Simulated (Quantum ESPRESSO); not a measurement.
**Magnetic state of BaCo2As2 from several starts**

Wanted: the moments of BaCo2As2 and the energy of each order that was tried.

Main program and level: Quantum ESPRESSO 7.5; PBE; plane waves with GBRV 1.5 PBE potentials, no spin-orbit coupling.

### 1. Starting point

Symmetry: I4/mmm, No. 139, tetragonal system. Conventional cell: a = 4.002 Å, b = 4.002 Å, c = 12.391 Å, α = 90.00°, β = 90.00°, γ = 90.00°. Ba has 8 As at 3.43 Å and 8 Co at 3.69 Å nearest. Nearest to Co lie 4 As at 2.31 Å and 4 Co at 2.83 Å and 4 Ba at 3.69 Å. Nearest to As lie 4 Co at 2.31 Å and 4 Ba at 3.43 Å. Farther neighbours are not listed.

The cell comes from Materials Project 2023-11-01, a database of computed structures, and need not be the stable phase.

### 2. Run 1 (ferro ++)

The signs are those of the starting moments on the seeded atoms, the atoms that are given a moment.

The input, pw.in:

```
&CONTROL
  calculation = 'scf'
  prefix = 'pwscf'
  outdir = './tmp'
  pseudo_dir = './pseudo'
  disk_io = 'nowf'
/
&SYSTEM
  ibrav = 0
  celldm(1) = 8
  nat = 5
  ntyp = 3
  ecutwfc = 40
  ecutrho = 280
  nbnd = 39
  occupations = 'smearing'
  smearing = 'fd'
  degauss = 0.00367493
  nspin = 2
  starting_magnetization(1) = 0
  starting_magnetization(2) = 0.1176
  starting_magnetization(3) = 0
/
&ELECTRONS
  conv_thr = 1d-08
  electron_maxstep = 150
  mixing_beta = 0.3
/
ATOMIC_SPECIES
Ba    137.3270 ba_pbe_v1.uspp.F.UPF
Co     58.9332 co_pbe_v1.2.uspp.F.UPF
As     74.9216 as_pbe_v1.uspp.F.UPF
CELL_PARAMETERS alat
  -0.4726601509553    0.4726601509553    1.4634997264498
   0.4726601509553   -0.4726601509553    1.4634997264498
   0.4726601509553    0.4726601509553   -1.4634997264498
ATOMIC_POSITIONS crystal
Ba      0.0000000000    0.0000000000    0.0000000000
Co      0.7500000000    0.2500000000    0.5000000000
Co      0.2500000000    0.7500000000    0.5000000000
As      0.6570818800    0.6570818800    0.0000000000
As      0.3429181200    0.3429181200    0.0000000000
K_POINTS automatic
16 16 16 0 0 0
```

Started as:

```sh
$ OMP_NUM_THREADS=1 mpirun -n 4 pw.x -nk 4 -in pw.in > pw.out
```

What it wrote:

```text
Program PWSCF v.7.5 starts

     Message from routine setup:
     using ibrav=0 with symmetry is DISCOURAGED, use correct ibrav instead

     K-points division:     npool     =       4
     Subspace diagonalization in iterative solution of the eigenvalue problem:

     G-vector sticks info
     --------------------
     sticks:   dense  smooth     PW     G-vecs:    dense   smooth      PW
     Sum        2791    1583    561                53007    22875    4781

     Using Slab Decomposition

     bravais-lattice index     =            0
     lattice parameter (alat)  =       8.0000  a.u.
     unit-cell volume          =     669.6079 (a.u.)^3
     number of atoms/cell      =            5
     number of atomic types    =            3
     number of electrons       =        54.00
     number of Kohn-Sham states=           39
     kinetic-energy cutoff     =      40.0000  Ry
     charge density cutoff     =     280.0000  Ry
     scf convergence threshold =      1.0E-08
     mixing beta               =       0.3000
     number of iterations used =            8  plain     mixing
     Exchange-correlation= SLA  PW   PBE  PBE
                           (   1   4   3   4   0   0   0)

     celldm(1)=   8.000000  celldm(2)=   0.000000  celldm(3)=   0.000000
     celldm(4)=   0.000000  celldm(5)=   0.000000  celldm(6)=   0.000000

     crystal axes: (cart. coord. in units of alat)
               a(1) = (  -0.472660   0.472660   1.463500 )
               a(2) = (   0.472660  -0.472660   1.463500 )
               a(3) = (   0.472660   0.472660  -1.463500 )

     reciprocal axes: (cart. coord. in units 2 pi/alat)
               b(1) = ( -0.000000  1.057843  0.341647 )
               b(2) = (  1.057843 -0.000000  0.341647 )
               b(3) = (  1.057843  1.057843  0.000000 )

     PseudoPot. # 1 for Ba read from file:
     ba_pbe_v1.uspp.F.UPF
     Pseudo is Ultrasoft + core correction, Zval = 10.0
     Generated by new atomic code, or converted to UPF format
     Using radial grid of  907 points,  7 beta functions with:
                l(1) =   0
                l(2) =   0
                l(3) =   1
                l(4) =   1
                l(5) =   2
                l(6) =   2
                l(7) =   3
     Q(r) pseudized with  6 coefficients,  rinner =    1.700   1.700   1.700
                                                       1.700   1.700   1.700
                                                       1.700

     PseudoPot. # 2 for Co read from file:
     co_pbe_v1.2.uspp.F.UPF
     Pseudo is Ultrasoft + core correction, Zval = 17.0
     Generated by new atomic code, or converted to UPF format
     Using radial grid of  863 points,  6 beta functions with:
                l(1) =   0
                l(2) =   0
                l(3) =   1
                l(4) =   1
                l(5) =   2
                l(6) =   2
     Q(r) pseudized with  8 coefficients,  rinner =    1.200   1.200   1.200
                                                       1.200   1.200

     PseudoPot. # 3 for As read from file:
     as_pbe_v1.uspp.F.UPF
     Pseudo is Ultrasoft + core correction, Zval =  5.0
     Generated by new atomic code, or converted to UPF format
     Using radial grid of  875 points,  6 beta functions with:
                l(1) =   0
                l(2) =   0
                l(3) =   1
                l(4) =   1
                l(5) =   2
                l(6) =   2
     Q(r) pseudized with  8 coefficients,  rinner =    1.300   1.300   1.300
                                                       1.300   1.300

     atomic species   valence    mass     pseudopotential
     Ba               10.00   137.32700     Ba( 1.00)
     Co               17.00    58.93320     Co( 1.00)
     As                5.00    74.92160     As( 1.00)

     Starting magnetic structure
     atomic species   magnetization
     Ba              0.000
     Co              0.118
     As              0.000

     16 Sym. Ops., with inversion, found

   Cartesian axes

     site n.     atom                  positions (alat units)
         1        Ba     tau(   1) = (   0.0000000   0.0000000   0.0000000  )
         2        Co     tau(   2) = (   0.0000000   0.4726602   0.7317499  )
         3        Co     tau(   3) = (   0.4726602   0.0000000   0.7317499  )
         4        As     tau(   4) = (   0.0000000   0.0000000   1.9232783  )
         5        As     tau(   5) = (   0.0000000   0.0000000   1.0037211  )

     number of k points=   349  Fermi-Dirac smearing, width (Ry)=  0.0037

     Number of k-points >= 100: set verbosity='high' to print them.

     Dense  grid:    53007 G-vectors     FFT dimensions: (  72,  72,  72)

     Smooth grid:    22875 G-vectors     FFT dimensions: (  54,  54,  54)

     Check: negative core charge=   -0.000011
     Generating pointlists ...
     new r_m :   0.3347 (alat units)  2.6773 (a.u.) for type    1
     new r_m :   0.2249 (alat units)  1.7996 (a.u.) for type    2
     new r_m :   0.2249 (alat units)  1.7996 (a.u.) for type    3

     Initial potential from superposition of free atoms

     starting charge      51.9845, renormalised to      54.0000

     negative rho (up, down):  4.902E-02 4.902E-02
     Starting wfcs are   47 randomized atomic wfcs

     Self-consistent Calculation

     iteration #  1     ecut=    40.00 Ry     beta= 0.30
     Davidson diagonalization with overlap
     ethr =  1.00E-02,  avg # of iterations =  4.0

     negative rho (up, down):  4.509E-02 4.458E-02

     total energy              =    -739.41250552 Ry
     estimated scf accuracy    <      22.52175568 Ry

     total magnetization       =     2.18 Bohr mag/cell
     absolute magnetization    =     2.97 Bohr mag/cell

     iteration #  2     ecut=    40.00 Ry     beta= 0.30
     Davidson diagonalization with overlap
     ethr =  1.00E-02,  avg # of iterations =  3.0

     negative rho (up, down):  4.444E-02 4.399E-02

     total energy              =    -747.00793722 Ry
     estimated scf accuracy    <      31.76296468 Ry

     total magnetization       =     0.17 Bohr mag/cell
     absolute magnetization    =     0.22 Bohr mag/cell

     iteration #  3     ecut=    40.00 Ry     beta= 0.30
     Davidson diagonalization with overlap
     ethr =  1.00E-02,  avg # of iterations =  2.0

     negative rho (up, down):  4.405E-02 4.370E-02

     total energy              =    -747.24944761 Ry
     estimated scf accuracy    <       5.14864960 Ry

     total magnetization       =     0.53 Bohr mag/cell
     absolute magnetization    =     0.86 Bohr mag/cell

     [... further iterations left out ...]

     iteration # 15     ecut=    40.00 Ry     beta= 0.30
     Davidson diagonalization with overlap
     ethr =  1.20E-08,  avg # of iterations =  4.0

     negative rho (up, down):  4.254E-02 4.275E-02

     total energy              =    -748.01212016 Ry
     estimated scf accuracy    <       0.00000133 Ry

     total magnetization       =     1.15 Bohr mag/cell
     absolute magnetization    =     1.27 Bohr mag/cell

     iteration # 16     ecut=    40.00 Ry     beta= 0.30
     Davidson diagonalization with overlap
     ethr =  2.46E-09,  avg # of iterations =  2.8

     negative rho (up, down):  4.254E-02 4.275E-02

     total energy              =    -748.01212047 Ry
     estimated scf accuracy    <       0.00000012 Ry

     total magnetization       =     1.16 Bohr mag/cell
     absolute magnetization    =     1.27 Bohr mag/cell

     iteration # 17     ecut=    40.00 Ry     beta= 0.30
     Davidson diagonalization with overlap
     ethr =  2.26E-10,  avg # of iterations =  3.9

     negative rho (up, down):  4.254E-02 4.275E-02

     total energy              =    -748.01212050 Ry
     estimated scf accuracy    <       0.00000004 Ry

     total magnetization       =     1.16 Bohr mag/cell
     absolute magnetization    =     1.27 Bohr mag/cell

     iteration # 18     ecut=    40.00 Ry     beta= 0.30
     Davidson diagonalization with overlap
     ethr =  8.09E-11,  avg # of iterations =  2.1

     negative rho (up, down):  4.254E-02 4.275E-02

     Magnetic moment per site  (integrated on atomic sphere of radius R)
     atom   1 (R=0.335)  charge=  7.9659  magn=  0.0164
     atom   2 (R=0.225)  charge= 15.2613  magn=  0.5617
     atom   3 (R=0.225)  charge= 15.2613  magn=  0.5617
     atom   4 (R=0.225)  charge=  2.3922  magn= -0.0037
     atom   5 (R=0.225)  charge=  2.3922  magn= -0.0037

     End of self-consistent calculation

     Number of k-points >= 100: set verbosity='high' to print the bands.

     the Fermi energy is    11.4293 ev

!    total energy              =    -748.01212051 Ry
     estimated scf accuracy    <          2.0E-09 Ry
     smearing contrib. (-TS)   =      -0.00195289 Ry
     internal energy E=F+TS    =    -748.01016762 Ry

     The total energy is F=E-TS. E is the sum of the following terms:
     one-electron contribution =    -602.44840925 Ry
     hartree contribution      =     325.92134671 Ry
     xc contribution           =    -156.54048487 Ry
     ewald contribution        =    -314.94262020 Ry

     total magnetization       =     1.16 Bohr mag/cell
     absolute magnetization    =     1.27 Bohr mag/cell

     convergence has been achieved in  18 iterations

=------------------------------------------------------------------------------=
   JOB DONE.
=------------------------------------------------------------------------------=
```

It took 12 min on 4 MPI ranks of Intel Xeon 6975P-C (Granite Rapids), shared host; peak memory 2 GiB.

Spin moment in the atom's sphere by atom:

```tsv
atom	spin moment in the atom's sphere (μB)
Ba1	0.016
Co2	0.562
Co3	0.562
As4	-0.004
As5	-0.004
```

Read from the output:

| Item | Value |
| --- | --- |
| smearing term TS | 0.02657 eV |
| magnetization | 1.155 μB |
| absolute magnetization | 1.271 μB |
| final state | ferromagnetic |

Spin density in the ac plane of the conventional cell at fractional y = 0.000, with atoms of Ba and Co and As within 0.2 Å of it.

Ten even steps from '_' (0.0 e/Å³) to '@' (1.2 e/Å³), each cell a mean:
```
____________________________
____________________________
____________________________
____________________________
____________________________
____________++@@--__________
____________--++..__________
____________________________
____________________________
____________________________
____________________________
____________________________
____________________________
____________________________
____________________________
____________________________
____________________________
____________**@@--__________
____________--++..__________
____________________________
____________________________
____________________________
____________________________
____________________________
```
Columns run along a (4.0 Å), rows up along c (12.4 Å), edges of the conventional cell, whose origin can differ from the input's. Atoms in or near the plane, at fractional coordinates: Ba at (0.00, 0.00), Co at (0.50, 0.75), Co at (0.50, 0.25), As at (0.00, 0.66), As at (0.00, 0.34).

Valence density in the ac plane of the conventional cell at fractional y = 0.000, with atoms of Ba and Co and As within 0.2 Å of it. It is the smooth field of the valence electrons, not physical close to the nuclei.

Values in e/Å³, 24 rows by 14 columns, each cell a mean:
```
 0  1  1  1  0  0  0  0  0  0  0  1  1  1
 1  1  1  0  0  0  0  0  0  0  0  0  1  1
 0  0  0  0  0  0  0  0  0  0  0  0  0  0
 0  0  0  0  0  0  0  0  0  0  0  0  0  0
 0  0  0  0  0  1  3  3  2  1  0  0  0  0
 0  0  0  0  1  6 23 33 15  3  1  0  0  0
 0  0  0  0  1  4 15 21 10  2  1  0  0  0
 1  0  1  1  0  1  1  1  1  1  0  1  0  0
 1  0  1  0  0  0  0  0  0  0  0  1  0  1
 1  1  0  0  0  0  0  0  0  0  0  0  0  1
 0  0  0  0  0  0  0  0  0  0  0  0  0  0
 0  0  0  0  0  0  0  0  0  0  0  0  0  0
 0  0  0  0  0  0  0  0  0  0  0  0  0  0
 0  0  0  0  0  0  0  0  0  0  0  0  0  0
 0  0  1  0  0  0  0  0  0  0  0  0  1  0
 2  0  0  1  0  0  0  0  0  0  0  1  0  1
 0  0  1  1  1  1  3  3  2  1  1  1  1  0
 0  0  0  0  1  6 23 33 15  3  1  0  0  0
 0  0  0  0  1  4 15 21 10  2  0  0  0  0
 0  0  0  0  0  0  1  1  1  0  0  0  0  0
 0  0  0  0  0  0  0  0  0  0  0  0  0  0
 0  0  0  0  0  0  0  0  0  0  0  0  0  0
 1  1  1  0  0  0  0  0  0  0  0  1  1  1
-1  1  1  1  0  0  0  0  0  0  1  1  1  0
```
Columns run along a (4.0 Å), rows up along c (12.4 Å), edges of the conventional cell, whose origin can differ from the input's. Atoms in or near the plane, at fractional coordinates: Ba at (0.00, 0.00), Co at (0.50, 0.75), Co at (0.50, 0.25), As at (0.00, 0.66), As at (0.00, 0.34).

[end of part 1 of 2]

[Logs and program files are shortened in this print: banners, set-up blocks, solver, clock and traceback lines can be left out without a mark of their own.]

[Logs are printed without paths, hosts, clocks, repeated set-up lines and the standing remarks that a program may print on its own settings, such as how far it seeks lower states.]

[Hosts, paths, dates, database ids (printed as entryN), source tags and the programs' standing remarks are cut or masked in the printed files.]

[Where a cell is said to come from a database of computed structures, the database is the Materials Project.]
